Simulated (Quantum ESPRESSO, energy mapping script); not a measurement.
# Spin model of MnSe from collinear orders, part 2 of 2

Aim: the exchange couplings of MnSe from the energies of a few collinear orders, and the ordering temperature that they give.

PBE with U = 4 eV on Mn d, ortho-atomic projectors; plane waves, U on orthogonalised atomic orbitals unless named otherwise, collinear spin, no spin–orbit coupling.

So far. Step 3 (Parallel start in cell A (4 atoms)): The run ends ferromagnetic.

## (4) Order 2: compensated +−, cell A of 4 atoms

Level of this step: PBE with U = 4 eV on Mn d, ortho-atomic projectors, GBRV potentials (Quantum ESPRESSO).

This order reverses 2 of the 2 neighbours at 2.99 Å, 0 of the 6 neighbours at 3.86 Å and 12 of the 12 neighbours at 4.88 Å, counted for an average magnetic atom.

Input file pw.in:

```
&control
  calculation = 'scf'
  prefix = 'pw'
  outdir = './tmp/'
  pseudo_dir = './pseudo/'
  verbosity = 'low'
/
&system
  ibrav = 0
  nat = 4
  ntyp = 3
  ecutwfc = 45
  ecutrho = 360
  nbnd = 33
  occupations = 'smearing'
  smearing = 'fd'
  degauss = 0.00367493
  nspin = 2
  starting_magnetization(1) = 0.3000
  starting_magnetization(2) = -0.3000
/
&electrons
  conv_thr = 1.0e-08
  electron_maxstep = 120
  mixing_beta = 0.3
  mixing_mode = 'plain'
/
ATOMIC_SPECIES
  Mn1 54.9380 Mn.upf
  Mn2 54.9380 Mn.upf
  Se 78.9710 Se.upf
CELL_PARAMETERS angstrom
  3.85936980 0.00000000 0.00000000
  -1.92968490 3.34231229 0.00000000
  0.00000000 0.00000000 5.97241100
ATOMIC_POSITIONS crystal
  Mn1 0.00000000 0.00000000 0.00000000
  Mn2 0.00000000 0.00000000 0.50000000
  Se 0.66666667 0.33333333 0.25000000
  Se 0.33333333 0.66666667 0.75000000
K_POINTS automatic
  9 9 5 0 0 0
HUBBARD {ortho-atomic}
U Mn1-3d 4
U Mn2-3d 4
```

The run is started by

```console
$ OMP_NUM_THREADS=1 mpirun -n 8 pw.x -nk 8 -in pw.in > pw.out
```

The log of the run:

```text
[banner, memory and clock lines left out]
Program PWSCF v.7.5 starts
[...]
unit-cell volume          =     519.8879 (a.u.)^3
     number of atoms/cell      =            4
[...]
number of electrons       =        42.00
     number of Kohn-Sham states=           33
     kinetic-energy cutoff     =      45.0000  Ry
     charge density cutoff     =     360.0000  Ry
     scf convergence threshold =      1.0E-08
[...]
Exchange-correlation= SLA  PW   PBE  PBE
[...]
Hubbard projectors: ortho-atomic
     Hubbard parameters of DFT+U (Dudarev formulation) in eV:
[...]
atomic species   magnetization
[...]
12 Sym. Ops., with inversion, found
[...]
number of k points=    50  Fermi-Dirac smearing, width (Ry)=  0.0037
[...]
Number of occupied Hubbard levels =   10.0000
     Atomic wfc used for Hubbard projectors are orthogonalized
[...]
iteration #  1     ecut=    45.00 Ry     beta= 0.30
[...]
Number of occupied Hubbard levels =   10.0757
     total energy              =    -509.43065207 Ry
     estimated scf accuracy    <       0.92388489 Ry
     total magnetization       =    -0.00 Bohr mag/cell
     absolute magnetization    =     9.28 Bohr mag/cell
     iteration #  2     ecut=    45.00 Ry     beta= 0.30
[...]
total energy              =    -509.59507703 Ry
     estimated scf accuracy    <       0.03953264 Ry
     total magnetization       =     0.00 Bohr mag/cell
     absolute magnetization    =     9.34 Bohr mag/cell
     iteration #  3     ecut=    45.00 Ry     beta= 0.30
[...]
total energy              =    -509.61144091 Ry
     estimated scf accuracy    <       0.01837391 Ry
     total magnetization       =     0.00 Bohr mag/cell
     absolute magnetization    =     9.33 Bohr mag/cell
[...]
total energy              =    -509.61410672 Ry
[...]
iteration # 12     ecut=    45.00 Ry     beta= 0.30
[...]
total energy              =    -509.61410672 Ry
     estimated scf accuracy    <       0.00000004 Ry
     total magnetization       =    -0.00 Bohr mag/cell
     absolute magnetization    =     9.35 Bohr mag/cell
     iteration # 13     ecut=    45.00 Ry     beta= 0.30
[...]
Magnetic moment per site  (integrated on atomic sphere of radius R)
     atom   1 (R=0.287)  charge= 13.3232  magn=  4.4101
     atom   2 (R=0.287)  charge= 13.3231  magn= -4.4101
     atom   3 (R=0.287)  charge=  4.3251  magn= -0.0000
     atom   4 (R=0.287)  charge=  4.3251  magn= -0.0000
     End of self-consistent calculation
     =================== HUBBARD OCCUPATIONS ===================
     ------------------------ ATOM    1 ------------------------
     Tr[ns(  1)] (up, down, total) =   4.95682  0.35988  5.31670
     Atomic magnetic moment for atom   1 =   4.59695
     SPIN  1
     eigenvalues:
       0.985  0.991  0.991  0.995  0.995
     eigenvectors (columns):
      -1.000 -0.000 -0.000  0.000  0.000
      -0.000 -0.706 -0.183  0.506 -0.460
[...]
occupation matrix ns (before diag.):
[...]
SPIN  2
     eigenvalues:
[...]
eigenvectors (columns):
[...]
occupation matrix ns (before diag.):
[...]
------------------------ ATOM    2 ------------------------
     Tr[ns(  2)] (up, down, total) =   0.35988  4.95682  5.31670
     Atomic magnetic moment for atom   2 =  -4.59695
     SPIN  1
     eigenvalues:
[...]
eigenvectors (columns):
[...]
occupation matrix ns (before diag.):
[...]
SPIN  2
     eigenvalues:
[...]
eigenvectors (columns):
[...]
occupation matrix ns (before diag.):
[...]
-0.000  0.000 -0.002  0.993  0.000
      -0.000 -0.002 -0.000  0.000  0.993
     Number of occupied Hubbard levels =   10.6334
     Number of k-points >= 100: set verbosity='high' to print the bands.
     the Fermi energy is    10.5546 ev
!    total energy              =    -509.61410674 Ry
     estimated scf accuracy    <          7.8E-11 Ry
     smearing contrib. (-TS)   =      -0.00000000 Ry
     internal energy E=F+TS    =    -509.61410674 Ry
     The total energy is F=E-TS. E is the sum of the following terms:
     one-electron contribution =    -281.56792172 Ry
     hartree contribution      =     156.06799448 Ry
     xc contribution           =    -113.12138531 Ry
     ewald contribution        =    -271.09967681 Ry
     Hubbard energy            =       0.10688262 Ry
     total magnetization       =     0.00 Bohr mag/cell
     absolute magnetization    =     9.35 Bohr mag/cell
     convergence has been achieved in  13 iterations
```

Run time: 31 s. Hardware: 8 MPI ranks of Arm Neoverse V1, shared host; peak memory 1.1 GiB; 4.1 min of CPU time.

Spin moment in the sphere by atom:

```csv
atom,spin moment in the sphere (μB)
Mn1,4.41
Mn2,-4.41
Se3,0.00
Se4,0.00
```

The run ends antiferromagnetic, 143.22 meV a magnetic atom below the parallel order of its cell.

## (5) Parallel start in cell B (8 atoms)

The parallel order again, as the reference for this cell.

Input file pw.in:

```
&control
  calculation = 'scf'
  prefix = 'pw'
  outdir = './tmp/'
  pseudo_dir = './pseudo/'
  verbosity = 'low'
/
&system
  ibrav = 0
  nat = 8
  ntyp = 2
  ecutwfc = 45
  ecutrho = 360
  nbnd = 71
  occupations = 'smearing'
  smearing = 'fd'
  degauss = 0.00367493
  nspin = 2
  starting_magnetization(1) = 0.3000
/
&electrons
  conv_thr = 2.0e-08
  electron_maxstep = 120
  mixing_beta = 0.3
  mixing_mode = 'plain'
/
ATOMIC_SPECIES
  Mn 54.9380 Mn.upf
  Se 78.9710 Se.upf
CELL_PARAMETERS angstrom
  -3.85936980 0.00000000 0.00000000
  0.00000000 0.00000000 -5.97241100
  0.00000000 -6.68462458 0.00000000
ATOMIC_POSITIONS crystal
  Mn 0.50000000 0.00000000 0.50000000
  Mn 0.00000000 0.00000000 0.00000000
  Mn 0.50000000 0.50000000 0.50000000
  Mn 0.00000000 0.50000000 0.00000000
  Se 0.00000000 0.75000000 0.33333333
  Se 0.50000000 0.75000000 0.83333333
  Se 0.50000000 0.25000000 0.16666667
  Se 0.00000000 0.25000000 0.66666667
K_POINTS automatic
  8 5 5 0 0 0
HUBBARD {ortho-atomic}
U Mn-3d 4
```

The log of the run:

```text
[banner, memory and clock lines left out]
Program PWSCF v.7.5 starts
[...]
unit-cell volume          =    1039.7758 (a.u.)^3
     number of atoms/cell      =            8
[...]
number of electrons       =        84.00
     number of Kohn-Sham states=           71
     kinetic-energy cutoff     =      45.0000  Ry
     charge density cutoff     =     360.0000  Ry
[...]
The total energy is F=E-TS. E is the sum of the following terms:
     one-electron contribution =    -562.70114847 Ry
     hartree contribution      =     311.86044990 Ry
     xc contribution           =    -226.32218414 Ry
     ewald contribution        =    -542.19935362 Ry
     Hubbard energy            =       0.17612371 Ry
     total magnetization       =    20.00 Bohr mag/cell
     absolute magnetization    =    20.00 Bohr mag/cell
     convergence has been achieved in  12 iterations
[key lines of the parts left out:]
!    total energy              =   -1019.18613355 Ry
the Fermi energy is    10.5495 ev
```

Elapsed: 3.3 min, on 8 MPI ranks; peak memory 2.3 GiB; 26 min of CPU time.

The run ends ferromagnetic. For each magnetic atom its energy differs from the parallel run of the first cell by -0.05 meV, an error that one common reference would have brought in.

## (6) Compensated +−−+ start in cell B (8 atoms)

This order reverses 2 of the 2 neighbours at 2.99 Å, 4 of the 6 neighbours at 3.86 Å and 4 of the 12 neighbours at 4.88 Å, counted for an average magnetic atom.

Edit pw.in of step 5 so:

```diff
@@ -10,6 +10,6 @@
   nat = 8
-  ntyp = 2
+  ntyp = 3
   ecutwfc = 45
   ecutrho = 360
-  nbnd = 71
+  nbnd = 61
   occupations = 'smearing'
@@ -19,2 +19,3 @@
   starting_magnetization(1) = 0.3000
+  starting_magnetization(2) = -0.3000
 /
@@ -27,3 +28,4 @@
 ATOMIC_SPECIES
-  Mn 54.9380 Mn.upf
+  Mn1 54.9380 Mn.upf
+  Mn2 54.9380 Mn.upf
   Se 78.9710 Se.upf
@@ -34,6 +36,6 @@
 ATOMIC_POSITIONS crystal
-  Mn 0.50000000 0.00000000 0.50000000
-  Mn 0.00000000 0.00000000 0.00000000
-  Mn 0.50000000 0.50000000 0.50000000
-  Mn 0.00000000 0.50000000 0.00000000
+  Mn1 0.50000000 0.00000000 0.50000000
+  Mn2 0.00000000 0.00000000 0.00000000
+  Mn2 0.50000000 0.50000000 0.50000000
+  Mn1 0.00000000 0.50000000 0.00000000
   Se 0.00000000 0.75000000 0.33333333
@@ -45,2 +47,3 @@
 HUBBARD {ortho-atomic}
-U Mn-3d 4
+U Mn1-3d 4
+U Mn2-3d 4
```

The log of the run:

```text
[banner, memory and clock lines left out]
Program PWSCF v.7.5 starts
[...]
unit-cell volume          =    1039.7758 (a.u.)^3
     number of atoms/cell      =            8
[...]
number of electrons       =        84.00
     number of Kohn-Sham states=           61
     kinetic-energy cutoff     =      45.0000  Ry
     charge density cutoff     =     360.0000  Ry
[...]
The total energy is F=E-TS. E is the sum of the following terms:
     one-electron contribution =    -562.95668672 Ry
     hartree contribution      =     311.99100255 Ry
     xc contribution           =    -226.25635702 Ry
     ewald contribution        =    -542.19935362 Ry
     Hubbard energy            =       0.20352016 Ry
     total magnetization       =    -0.00 Bohr mag/cell
     absolute magnetization    =    18.97 Bohr mag/cell
     convergence has been achieved in  13 iterations
[key lines of the parts left out:]
!    total energy              =   -1019.21787464 Ry
the Fermi energy is    10.6664 ev
```

Run time: 2.3 min. Hardware: 8 MPI ranks; peak memory 2 GiB.

The run ends antiferromagnetic, 108.00 meV a magnetic atom below the parallel order of its cell.

## (7) Compensated +−+− start in cell B (8 atoms)

This order reverses 0 of the 2 neighbours at 2.99 Å, 4 of the 6 neighbours at 3.86 Å and 8 of the 12 neighbours at 4.88 Å, counted for an average magnetic atom.

Edit pw.in of step 6 so:

```diff
@@ -38,4 +38,4 @@
   Mn2 0.00000000 0.00000000 0.00000000
-  Mn2 0.50000000 0.50000000 0.50000000
-  Mn1 0.00000000 0.50000000 0.00000000
+  Mn1 0.50000000 0.50000000 0.50000000
+  Mn2 0.00000000 0.50000000 0.00000000
   Se 0.00000000 0.75000000 0.33333333
```

The log of the run:

```text
[banner, memory and clock lines left out]
Program PWSCF v.7.5 starts
[...]
unit-cell volume          =    1039.7758 (a.u.)^3
     number of atoms/cell      =            8
[...]
number of electrons       =        84.00
     number of Kohn-Sham states=           61
     kinetic-energy cutoff     =      45.0000  Ry
     charge density cutoff     =     360.0000  Ry
[...]
The total energy is F=E-TS. E is the sum of the following terms:
     one-electron contribution =    -563.05659363 Ry
     hartree contribution      =     312.12794579 Ry
     xc contribution           =    -226.27672860 Ry
     ewald contribution        =    -542.19935362 Ry
     Hubbard energy            =       0.20037740 Ry
     total magnetization       =     0.00 Bohr mag/cell
     absolute magnetization    =    18.93 Bohr mag/cell
     convergence has been achieved in  15 iterations
[key lines of the parts left out:]
!    total energy              =   -1019.20435345 Ry
the Fermi energy is    10.6250 ev
```

Wall time 2.5 min (8 MPI ranks); peak memory 2 GiB; 20 min of CPU time.

The run ends antiferromagnetic, 62.01 meV a magnetic atom below the parallel order of its cell.

## (8) Run 6 (uncompensated +++−; cell B, 8 atoms)

This order reverses 1 of the 2 neighbours at 2.99 Å, 2 of the 6 neighbours at 3.86 Å and 6 of the 12 neighbours at 4.88 Å, counted for an average magnetic atom.

Edit pw.in of step 7 so:

```diff
@@ -13,3 +13,3 @@
   ecutrho = 360
-  nbnd = 61
+  nbnd = 66
   occupations = 'smearing'
@@ -37,3 +37,3 @@
   Mn1 0.50000000 0.00000000 0.50000000
-  Mn2 0.00000000 0.00000000 0.00000000
+  Mn1 0.00000000 0.00000000 0.00000000
   Mn1 0.50000000 0.50000000 0.50000000
```

The log of the run:

```text
[banner, memory and clock lines left out]
Program PWSCF v.7.5 starts
[...]
unit-cell volume          =    1039.7758 (a.u.)^3
     number of atoms/cell      =            8
[...]
number of electrons       =        84.00
     number of Kohn-Sham states=           66
     kinetic-energy cutoff     =      45.0000  Ry
     charge density cutoff     =     360.0000  Ry
[...]
The total energy is F=E-TS. E is the sum of the following terms:
     one-electron contribution =    -562.96630672 Ry
     hartree contribution      =     312.03246203 Ry
     xc contribution           =    -226.27456805 Ry
     ewald contribution        =    -542.19935362 Ry
     Hubbard energy            =       0.19854644 Ry
     total magnetization       =    10.00 Bohr mag/cell
     absolute magnetization    =    19.16 Bohr mag/cell
     convergence has been achieved in  12 iterations
[key lines of the parts left out:]
!    total energy              =   -1019.20922072 Ry
the Fermi energy is    10.5763 ev
```

Wall time 3.1 min (8 MPI ranks); peak memory 2.2 GiB.

The run ends ferrimagnetic, 78.56 meV a magnetic atom below the parallel order of its cell.

## (9) Order 7: parallel, cell C of 8 atoms

The parallel order again, as the reference for this cell.

This run holds the same structure in another cell (b 5.972 → 6.685 Å, c 6.685 → 7.111 Å, α 90.0 → 118.0°, β 90.0 → 105.7°).

Input file pw.in:

```
&control
  calculation = 'scf'
  prefix = 'pw'
  outdir = './tmp/'
  pseudo_dir = './pseudo/'
  verbosity = 'low'
/
&system
  ibrav = 0
  nat = 8
  ntyp = 2
  ecutwfc = 45
  ecutrho = 360
  nbnd = 71
  occupations = 'smearing'
  smearing = 'fd'
  degauss = 0.00367493
  nspin = 2
  starting_magnetization(1) = 0.3000
/
&electrons
  conv_thr = 2.0e-08
  electron_maxstep = 120
  mixing_beta = 0.3
  mixing_mode = 'plain'
/
ATOMIC_SPECIES
  Mn 54.9380 Mn.upf
  Se 78.9710 Se.upf
CELL_PARAMETERS angstrom
  -3.85936980 0.00000000 0.00000000
  0.00000000 6.68462458 0.00000000
  1.92968490 -3.34231229 -5.97241100
ATOMIC_POSITIONS crystal
  Mn 0.00000000 0.00000000 0.00000000
  Mn 0.50000000 0.50000000 0.00000000
  Mn 0.75000000 0.75000000 0.50000000
  Mn 0.25000000 0.25000000 0.50000000
  Se 0.37500000 0.04166667 0.75000000
  Se 0.87500000 0.54166667 0.75000000
  Se 0.62500000 0.95833333 0.25000000
  Se 0.12500000 0.45833333 0.25000000
K_POINTS automatic
  10 5 10 0 0 0
HUBBARD {ortho-atomic}
U Mn-3d 4
```

The log of the run:

```text
[banner, memory and clock lines left out]
Program PWSCF v.7.5 starts
[...]
unit-cell volume          =    1039.7758 (a.u.)^3
     number of atoms/cell      =            8
[...]
number of electrons       =        84.00
     number of Kohn-Sham states=           71
     kinetic-energy cutoff     =      45.0000  Ry
     charge density cutoff     =     360.0000  Ry
[...]
The total energy is F=E-TS. E is the sum of the following terms:
     one-electron contribution =    -562.70087720 Ry
     hartree contribution      =     311.85995215 Ry
     xc contribution           =    -226.32200918 Ry
     ewald contribution        =    -542.19935362 Ry
     Hubbard energy            =       0.17612122 Ry
     total magnetization       =    20.00 Bohr mag/cell
     absolute magnetization    =    20.00 Bohr mag/cell
     convergence has been achieved in  12 iterations
[key lines of the parts left out:]
!    total energy              =   -1019.18618265 Ry
the Fermi energy is    10.5418 ev
```

Run time: 7.2 min. Hardware: 8 MPI ranks; peak memory 3.4 GiB; 57 min of CPU time.

The run ends ferromagnetic. For each magnetic atom its energy differs from the parallel run of the first cell by -0.22 meV, an error that one common reference would have brought in.

## (10) Run 8 (compensated +−+−; cell C, 8 atoms)

This order reverses 1 of the 2 neighbours at 2.99 Å, 4 of the 6 neighbours at 3.86 Å and 6 of the 12 neighbours at 4.88 Å, counted for an average magnetic atom.

Edit pw.in of step 9 so:

```diff
@@ -10,6 +10,6 @@
   nat = 8
-  ntyp = 2
+  ntyp = 3
   ecutwfc = 45
   ecutrho = 360
-  nbnd = 71
+  nbnd = 61
   occupations = 'smearing'
@@ -19,2 +19,3 @@
   starting_magnetization(1) = 0.3000
+  starting_magnetization(2) = -0.3000
 /
@@ -27,3 +28,4 @@
 ATOMIC_SPECIES
-  Mn 54.9380 Mn.upf
+  Mn1 54.9380 Mn.upf
+  Mn2 54.9380 Mn.upf
   Se 78.9710 Se.upf
@@ -34,6 +36,6 @@
 ATOMIC_POSITIONS crystal
-  Mn 0.00000000 0.00000000 0.00000000
-  Mn 0.50000000 0.50000000 0.00000000
-  Mn 0.75000000 0.75000000 0.50000000
-  Mn 0.25000000 0.25000000 0.50000000
+  Mn1 0.00000000 0.00000000 0.00000000
+  Mn2 0.50000000 0.50000000 0.00000000
+  Mn1 0.75000000 0.75000000 0.50000000
+  Mn2 0.25000000 0.25000000 0.50000000
   Se 0.37500000 0.04166667 0.75000000
@@ -45,2 +47,3 @@
 HUBBARD {ortho-atomic}
-U Mn-3d 4
+U Mn1-3d 4
+U Mn2-3d 4
```

The log of the run:

```text
[banner, memory and clock lines left out]
Program PWSCF v.7.5 starts
[...]
unit-cell volume          =    1039.7758 (a.u.)^3
     number of atoms/cell      =            8
[...]
number of electrons       =        84.00
     number of Kohn-Sham states=           61
     kinetic-energy cutoff     =      45.0000  Ry
     charge density cutoff     =     360.0000  Ry
[...]
The total energy is F=E-TS. E is the sum of the following terms:
     one-electron contribution =    -562.99534754 Ry
     hartree contribution      =     312.04846707 Ry
     xc contribution           =    -226.26649443 Ry
     ewald contribution        =    -542.19935362 Ry
     Hubbard energy            =       0.20174352 Ry
     total magnetization       =    -0.00 Bohr mag/cell
     absolute magnetization    =    18.98 Bohr mag/cell
     convergence has been achieved in  13 iterations
[key lines of the parts left out:]
!    total energy              =   -1019.21098500 Ry
the Fermi energy is    10.5634 ev
```

Run time: 4.5 min. Hardware: 8 MPI ranks; peak memory 2.7 GiB.

The run ends antiferromagnetic, 84.39 meV a magnetic atom below the parallel order of its cell.

## (11) From energies to couplings

Each energy difference is a sum of couplings weighted by the pairs that the order reverses. A few near shells are fitted to the differences by least squares. Energies are those extrapolated to zero occupation width, not the free energies F.

Energies from the parallel order of the same cell:

```csv
order,atoms,energy (meV a magnetic atom),moments (μB),moments kept as typed,"opposed neighbours at 2.99, 3.86, 4.88 Å"
parallel in cell A,4,0.00,4.51,yes,"0, 0, 0"
compensated +− in cell A,4,-143.22,4.41,yes,"2, 0, 12"
parallel in cell B,8,0.00,4.51,yes,"0, 0, 0"
compensated +−−+ in cell B,8,-108.00,4.44,yes,"2, 4, 4"
compensated +−+− in cell B,8,-62.01,4.43,yes,"0, 4, 8"
uncompensated +++− in cell B,8,-78.56,4.38 to 4.49,yes,"1, 2, 6"
parallel in cell C,8,0.00,4.51,yes,"0, 0, 0"
compensated +−+− in cell C,8,-84.39,4.44,yes,"1, 4, 6"
```

Fitted to E = −Σ J e·e over ordered pairs of unit vectors (J > 0 favours parallel moments):

```csv
pair,distance (Å),neighbours,J (meV)
Mn–Mn,2.99,2,-17.6
Mn–Mn,3.86,6,-1.68
Mn–Mn,4.88,12,-3.04
Mn–Mn,5.97,2,0.167
```

These orders cannot tell some unfitted shells from fitted ones: the value at 3.86 Å holds J(3.86) + J(6.68) + 2 J(7.11), the value at 4.88 Å holds J(4.88) + J(7.32) and the value at 5.97 Å holds J(5.97) − 2 J(7.11); other unfitted shells add to the values wholly or in part. No temperature is drawn.

## (12) Outcome

```
lowest order tried                                              : compensated +− in cell A
largest fitted value (a combination of shells), Mn–Mn at 2.99 Å : -17.6 meV
```

In words: Of the orders tried, MnSe prefers the order “compensated +− in cell A” under PBE+U (4 eV), QE, GBRV, with 2 of 2 neighbours at 2.99 Å, 0 of 6 neighbours at 3.86 Å and 12 of 12 neighbours at 4.88 Å opposed. The largest fitted coupling is the Mn–Mn pair at 2.99 Å, antiferromagnetic at -18 meV, across a ligand at about 68°. The orders also reverse pairs at 6.68 Å, which are not fitted, so the fitted values hold their part too. The 5 differences hold only 4 independent equations for a pair model, so the fit of 4 couplings has none to spare and its small miss tests the pair form alone. In the fitted orders moments change by up to 2.9 % against the parallel run of the same cell, so their size stays put. With a near shell that the orders cannot separate, no temperature is given.

[Logs and program files are shortened in this print: banners, set-up blocks, solver, clock and traceback lines can be left out without a mark of their own.]

[Logs are printed without paths, hosts, clocks, repeated set-up lines and the standing remarks that a program may print on its own settings, such as how far it seeks lower states.]

[Hosts, paths, dates, database ids (printed as entryN), source tags and the programs' standing remarks are cut or masked in the printed files.]

[Where a cell is said to come from a database of computed structures, the database is the Materials Project.]
